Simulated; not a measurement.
**Elastic response of amorphous Si0.8Ge0.2 (114 atoms)**

Aim: relax amorphous Si0.8Ge0.2 (114 atoms), then change its volume and shape to read moduli from the stress.

Main program and level: unnamed code; Kohn-Sham DFT, PBE, PAW (set soft_2), plane waves.

### Step 1. The structure

The cell holds 114 atoms: 91 Si and 23 Ge. Cell: a = 13.435 Å, b = 13.435 Å, c = 13.435 Å, α = 90.0°, β = 90.0°, γ = 90.0°. 114 atoms (91 Si, 23 Ge) placed at random at 2.89 g/cm³, melted at 3500 K for 10 ps at fixed volume with the Tersoff potential (Tersoff, Phys. Rev. B 39, 5566 (1989)). Quenched from 3100 K to 500 K at 50 K/ps and fixed volume, held 5 ps, then minimised at fixed cell.

Limits known from the start: The quench rate of 50 K/ps is many orders above laboratory rates, so the cell is likely richer in defects and strain than a real sample. The network of bonds at the start is that of the classical potential that made the cell, and needn't be the one that DFT or experiment would give. The Brillouin zone is sampled at Γ only.

### Step 2. Single point at the start

The forces at the start show how far the geometry lies from a minimum of this functional.

Input file input.yaml:

```yaml
crystal:
  lattice:
    - [13.4349, 0.0, 0.0]
    - [0.0, 13.4349, 0.0]
    - [0.0, 0.0, 13.4349]
  atoms:
    - { symbol: Si, position: [0.78953, 0.7561, 0.65763] }
    - { symbol: Si, position: [0.61822, 0.01822, 0.15042] }
    - { symbol: Si, position: [0.84134, 0.86069, 0.79765] }
    - { symbol: Si, position: [0.80362, 0.43934, 0.52327] }
    - { symbol: Si, position: [0.48113, 0.65808, 0.58276] }
    - { symbol: Si, position: [0.23103, 0.34988, 0.17574] }
    - { symbol: Si, position: [0.79128, 0.33412, 0.23941] }
    - { symbol: Si, position: [0.64555, 0.36944, 0.4691] }
    - { symbol: Si, position: [0.07658, 0.72201, 0.63905] }
    - { symbol: Si, position: [0.29542, 0.58097, 0.79878] }
    - { symbol: Si, position: [0.35175, 0.20602, 0.20806] }
    - { symbol: Si, position: [0.29215, 0.71502, 0.04817] }
    - { symbol: Si, position: [0.33835, 0.49507, 0.12764] }
    - { symbol: Si, position: [0.04221, 0.07471, 0.89283] }
    - { symbol: Si, position: [0.9426, 0.11255, 0.32266] }
    - { symbol: Si, position: [0.05849, 0.05296, 0.60462] }
    - { symbol: Si, position: [0.04148, 0.36447, 0.13343] }
    - { symbol: Si, position: [0.77149, 0.6421, 0.90379] }
    - { symbol: Si, position: [0.94007, 0.29317, 0.99579] }
    - { symbol: Si, position: [0.13022, 0.78184, 0.03321] }
    - { symbol: Si, position: [0.06377, 0.50285, 0.47699] }
    - { symbol: Si, position: [0.75387, 0.80923, 0.37923] }
    - { symbol: Si, position: [0.29757, 0.20344, 0.55712] }
    - { symbol: Si, position: [0.0606, 0.32636, 0.44305] }
    - { symbol: Si, position: [0.05905, 0.62315, 0.00114] }
    - { symbol: Si, position: [0.30586, 0.6481, 0.61526] }
    - { symbol: Si, position: [0.92965, 0.84657, 0.41319] }
    - { symbol: Si, position: [0.22565, 0.44795, 0.70246] }
    - { symbol: Si, position: [0.39832, 0.84594, 0.99882] }
    - { symbol: Si, position: [0.1439, 0.29658, 0.7412] }
    - { symbol: Si, position: [0.90877, 0.26504, 0.72265] }
    - { symbol: Si, position: [0.4797, 0.50321, 0.00032] }
    - { symbol: Si, position: [0.44302, 0.96472, 0.12674] }
    - { symbol: Si, position: [0.79454, 0.00807, 0.71995] }
    - { symbol: Si, position: [0.7303, 0.03307, 0.55549] }
    - { symbol: Si, position: [0.12488, 0.21666, 0.58347] }
    - { symbol: Si, position: [0.33897, 0.65652, 0.20755] }
    - { symbol: Si, position: [0.26465, 0.26167, 0.01091] }
    - { symbol: Si, position: [0.34664, 0.3678, 0.60377] }
    - { symbol: Si, position: [0.23427, 0.81016, 0.59686] }
    - { symbol: Si, position: [0.89785, 0.57505, 0.44773] }
    - { symbol: Si, position: [0.27937, 0.86612, 0.42358] }
    - { symbol: Si, position: [0.43756, 0.32448, 0.00078] }
    - { symbol: Si, position: [0.54214, 0.55479, 0.71493] }
    - { symbol: Si, position: [0.66971, 0.76813, 0.97503] }
    - { symbol: Si, position: [0.86865, 0.888, 0.13396] }
    - { symbol: Si, position: [0.22783, 0.55366, 0.97029] }
    - { symbol: Si, position: [0.95108, 0.77793, 0.25004] }
    - { symbol: Si, position: [0.77284, 0.34417, 0.95971] }
    - { symbol: Si, position: [0.13976, 0.39167, 0.97633] }
    - { symbol: Si, position: [0.50696, 0.4556, 0.39198] }
    - { symbol: Si, position: [0.91881, 0.11929, 0.01596] }
    - { symbol: Si, position: [0.72728, 0.08789, 0.01032] }
    - { symbol: Si, position: [0.35364, 0.12747, 0.8185] }
    - { symbol: Si, position: [0.96232, 0.50463, 0.76021] }
    - { symbol: Si, position: [0.38147, 0.07872, 0.64808] }
    - { symbol: Si, position: [0.91222, 0.60622, 0.26395] }
    - { symbol: Si, position: [0.96552, 0.28941, 0.28324] }
    - { symbol: Si, position: [0.02327, 0.00017, 0.4378] }
    - { symbol: Si, position: [0.01034, 0.80483, 0.78749] }
    - { symbol: Si, position: [0.48297, 0.06554, 0.40219] }
    - { symbol: Si, position: [0.96669, 0.03499, 0.16365] }
    - { symbol: Si, position: [0.62028, 0.72365, 0.14134] }
    - { symbol: Si, position: [0.18794, 0.00839, 0.36738] }
    - { symbol: Si, position: [0.52864, 0.82502, 0.59364] }
    - { symbol: Si, position: [0.23026, 0.71567, 0.33246] }
    - { symbol: Si, position: [0.50593, 0.88786, 0.75649] }
    - { symbol: Si, position: [0.72838, 0.63147, 0.38783] }
    - { symbol: Si, position: [0.51866, 0.2659, 0.15536] }
    - { symbol: Si, position: [0.80363, 0.46041, 0.69782] }
    - { symbol: Si, position: [0.74248, 0.30346, 0.77911] }
    - { symbol: Si, position: [0.75424, 0.5118, 0.24877] }
    - { symbol: Si, position: [0.2282, 0.5829, 0.45923] }
    - { symbol: Si, position: [0.32629, 0.9236, 0.73265] }
    - { symbol: Si, position: [0.92701, 0.7258, 0.54414] }
    - { symbol: Si, position: [0.11782, 0.91097, 0.90291] }
    - { symbol: Si, position: [0.69887, 0.24456, 0.35763] }
    - { symbol: Si, position: [0.78293, 0.905, 0.96981] }
    [... 30 atom lines left out ...]
    - { symbol: Ge, position: [0.78136, 0.51015, 0.0234] }
    - { symbol: Ge, position: [0.9043, 0.29076, 0.54077] }
    - { symbol: Ge, position: [0.49054, 0.72668, 0.27024] }
    - { symbol: Ge, position: [0.953, 0.52502, 0.10913] }
    - { symbol: Ge, position: [0.94764, 0.096, 0.73847] }
    - { symbol: Ge, position: [0.56199, 0.11144, 0.58557] }
kpoints:
  mp_grid: { grid: [1, 1, 1] }
hamiltonian:
  xc: pbe
scf:
  occupations: { method: gaussian, width: 0.05 }
output:
  forces: true
```

On the command line:

```bash
$ dft run input.yaml --threads 8 --pin off --max-ram 15872MiB --backend cpu --events-out ev --progress --plain --runs-dir out
```

Numbers of over 12 decimals in the logs are rounded to 6 here.

Output:

```text
Engine: dft, aarch64-unknown-linux-gnu
Pseudopotentials: kind: paw
Pseudopotential: Si, paw, valence charge 4, recommended cutoff 420 eV (normal), Si.paw
Pseudopotential: Ge, paw, valence charge 14, recommended cutoff 420 eV (normal), Ge.paw
[... 5 lines on functional and potentials left out ...]
Crystal: 114 atoms, lattice volume = 2424.953 Å³
Basis set: ecut = 420 eV, 47401 PW (Γ), exchange–correlation on 180×180×180 points (8 copies of the dense FFT grid, shifted against one another)
Bands: 457, of which v1, the nominal top of the filled ones, is band 343 counted from 1 (342 counted from 0)
Symmetry: 1 space group operations
Space group: P1 (ITA 1), of the structure as read, at distance tolerance 1.3e-4 Å
k-points: 1
[... 5 lines on functional and potentials left out ...]
Initial density: superposition of atomic densities (neutral atoms: chi_scale 0, normalization atom), corrected by the library's trained network
Initial wavefunctions: pseudopotential atomic-orbital guess
Functional: x = pbe(κ = 0.804, μ = 0.219515), c = pbe(β = 0.066725)
SCF iter   1: F=—  HF=-156609.471377 eV  |F-HF|=—  |Δ(HF+E_count)|=         —  Δρ=3.42e-3  dr2=9.96e-1  ethr=1.77e-3  ⟨swp⟩=6.0  Hψ=1919  notcnv=0  defer=33
preconditioner: auto → Kerker (q_TF=auto, 2.211 Å⁻¹)  [metal: Δε(μ)=0.016 eV  Ē_g=7.461 eV  σ=0.050 eV  W_gap=0.18  n_scr=460 (ndim 8)  ℏωp=16.1 eV  f_vac=0.008  D(μ)=46.77/eV (n_scr^D=250)]
SCF iter   2: F=—  HF=-156609.379788 eV  |F-HF|=—  |Δ(HF+E_count)|=   9.16e-2  Δρ=2.07e-3  dr2=3.72e-1  ethr=1.45e-4  ⟨swp⟩=1.0  Hψ=526  notcnv=0  defer=65
SCF iter   3: F=—  HF=-156609.337763 eV  |F-HF|=—  |Δ(HF+E_count)|=   4.20e-2  Δρ=6.41e-4  dr2=2.39e-2  ethr=5.42e-5  ⟨swp⟩=2.0  Hψ=606  notcnv=0  defer=65
SCF iter   4: F=—  HF=-156609.331289 eV  |F-HF|=—  |Δ(HF+E_count)|=   6.47e-3  Δρ=2.88e-4  dr2=8.51e-3  ethr=3.48e-6  ⟨swp⟩=2.0  Hψ=697  notcnv=0  defer=65
SCF iter   5: F=—  HF=-156609.331589 eV  |F-HF|=—  |Δ(HF+E_count)|=   3.00e-4  Δρ=1.23e-4  dr2=1.95e-3  ethr=1.24e-6  ⟨swp⟩=3.0  Hψ=501  notcnv=0  defer=65
SCF iter   6: F=—  HF=-156609.331893 eV  |F-HF|=—  |Δ(HF+E_count)|=   3.04e-4  Δρ=5.41e-5  dr2=3.48e-4  ethr=2.84e-7  ⟨swp⟩=2.0  Hψ=464  notcnv=0  defer=65
SCF iter   7: F=—  HF=-156609.332038 eV  |F-HF|=—  |Δ(HF+E_count)|=   1.45e-4  Δρ=3.10e-5  dr2=1.09e-4  ethr=5.07e-8  ⟨swp⟩=2.0  Hψ=683  notcnv=0  defer=65
SCF iter   8: F=—  HF=-156609.332074 eV  |F-HF|=—  |Δ(HF+E_count)|=   3.61e-5  Δρ=1.70e-5  dr2=2.38e-5  ethr=1.59e-8  ⟨swp⟩=2.0  Hψ=685  notcnv=0  defer=65
SCF iter   9: F=—  HF=-156609.331953 eV  |F-HF|=—  |Δ(HF+E_count)|=   1.21e-4  Δρ=9.50e-6  dr2=7.48e-6  ethr=3.47e-9  ⟨swp⟩=2.0  Hψ=799  notcnv=0  defer=103
SCF iter  10: F=—  HF=-156609.331955 eV  |F-HF|=—  |Δ(HF+E_count)|=   2.34e-6  Δρ=3.60e-6  dr2=1.40e-6  ethr=1.09e-9  ⟨swp⟩=2.0  Hψ=684  notcnv=0  defer=103
SCF iter  11: F=—  HF=-156609.331956 eV  |F-HF|=—  |Δ(HF+E_count)|=   6.15e-7  Δρ=1.49e-6  dr2=2.15e-7  ethr=2.05e-10  ⟨swp⟩=2.0  Hψ=565  notcnv=0  defer=103
SCF iter  12: F=-156609.331956 eV  HF=-156609.331956 eV  |F-HF|=2.55e-8  |Δ(HF+E_count)|=   9.68e-8  Δρ=7.20e-7  dr2=5.21e-8  ethr=1.46e-11  ⟨swp⟩=4.0  Hψ=1350  notcnv=0
SCF 1 converged in 12 iterations: F = -156609.331956 eV  dr2 = 5.21e-8
  greatest PAW one-centre occupation: 0.998 electrons in one spin orbital (limit 2), on the Ge atom at site 98 (counted from 0), in its partial waves of l = 2
SCF converged after 12 iterations
Free energy (F): -156609.331956 eV
Harris-Foulkes:  -156609.331956 eV  (|F-HF|=2.55e-8)
Internal energy: -156609.269023 eV  (E = F + TS)
E sigma→0 (E₀):  -156609.300490 eV
Entropy (-TS):   -0.062933 eV (-0.552 meV/atom)
Fermi energy:    6.506732 eV
--- Per-component energies (eV) ---
  E_band       = -3511.855796
  E_kinetic    = 6126.943718
  E_local      = -77482.709307  (includes V_loc(G=0)·N_el)
  E_nonlocal   = 11944.239946
  E_hartree    = 34478.489254
  E_xc         = -6719.467843
  E_vxc        = -5684.482649  (∫ρ·V_xc dr)
  E_paw        = -93080.383712  (= ΣΔE_a)
  E_vpaw       = -7372.849905  (= ΣTr[D̂ρ^β])
  E_aug_tail   = 0.007526  (compensation charges beyond the density's cutoff)
  E_ewald      = -31876.388604
  E_smearing   = -0.062933  (= −TS)
  E_closure    = -0.000000  (closes the sum)
  Σ components = -156609.331956   (vs F -156609.331956, Δ=0.00e0)
--- Forces (eV/Å), atoms counted from 1 ---
  atom   1  Si    -0.03827787     0.07202563     0.28064896
  atom   2  Si    -0.36913144    -0.20239622     0.04087725
  atom   3  Si     0.14980651    -0.15028865    -0.41013598
  atom   4  Si    -0.25806470     0.19798101    -0.25512835
  atom   5  Si    -0.44143305    -0.04828255    -0.20079299
  atom   6  Si     0.24725374    -0.02853178    -0.27855029
  atom   7  Si     0.14630327    -0.04543826    -0.09149039
  atom   8  Si    -0.04151726     0.01585194     0.07834769
  atom   9  Si     0.02560280     0.17180180     0.12566413
  atom  10  Si    -0.13290148    -0.08509373     0.02901282
  atom  11  Si    -0.44675636     0.17588650    -0.26994431
  atom  12  Si    -0.08440061     0.15428203    -0.11952502
  atom  13  Si     0.65934166     0.18348135     0.15363247
  atom  14  Si     0.01059825    -0.52907798     0.07067996
[...]
atom 113  Ge     0.06183037    -0.15736832     0.31243212
  atom 114  Ge     0.09824152     0.34945895     0.14879187
  max |Σ_I F_I| component: 3.45e-5 eV/Å
```

Wall time 18 s (8 threads of Arm Neoverse V1, shared host); peak memory 3.2 GiB.

The r.m.s. force at the start is 0.25 eV/Å.

(Part 1 of 4 ends here.)

[Logs are printed without paths, hosts, clocks, repeated set-up lines and the standing remarks that a program may print on its own settings, such as how far it seeks lower states.]

[Hosts, paths, dates, database ids (printed as entryN), source tags and the programs' standing remarks are cut or masked in the printed files.]
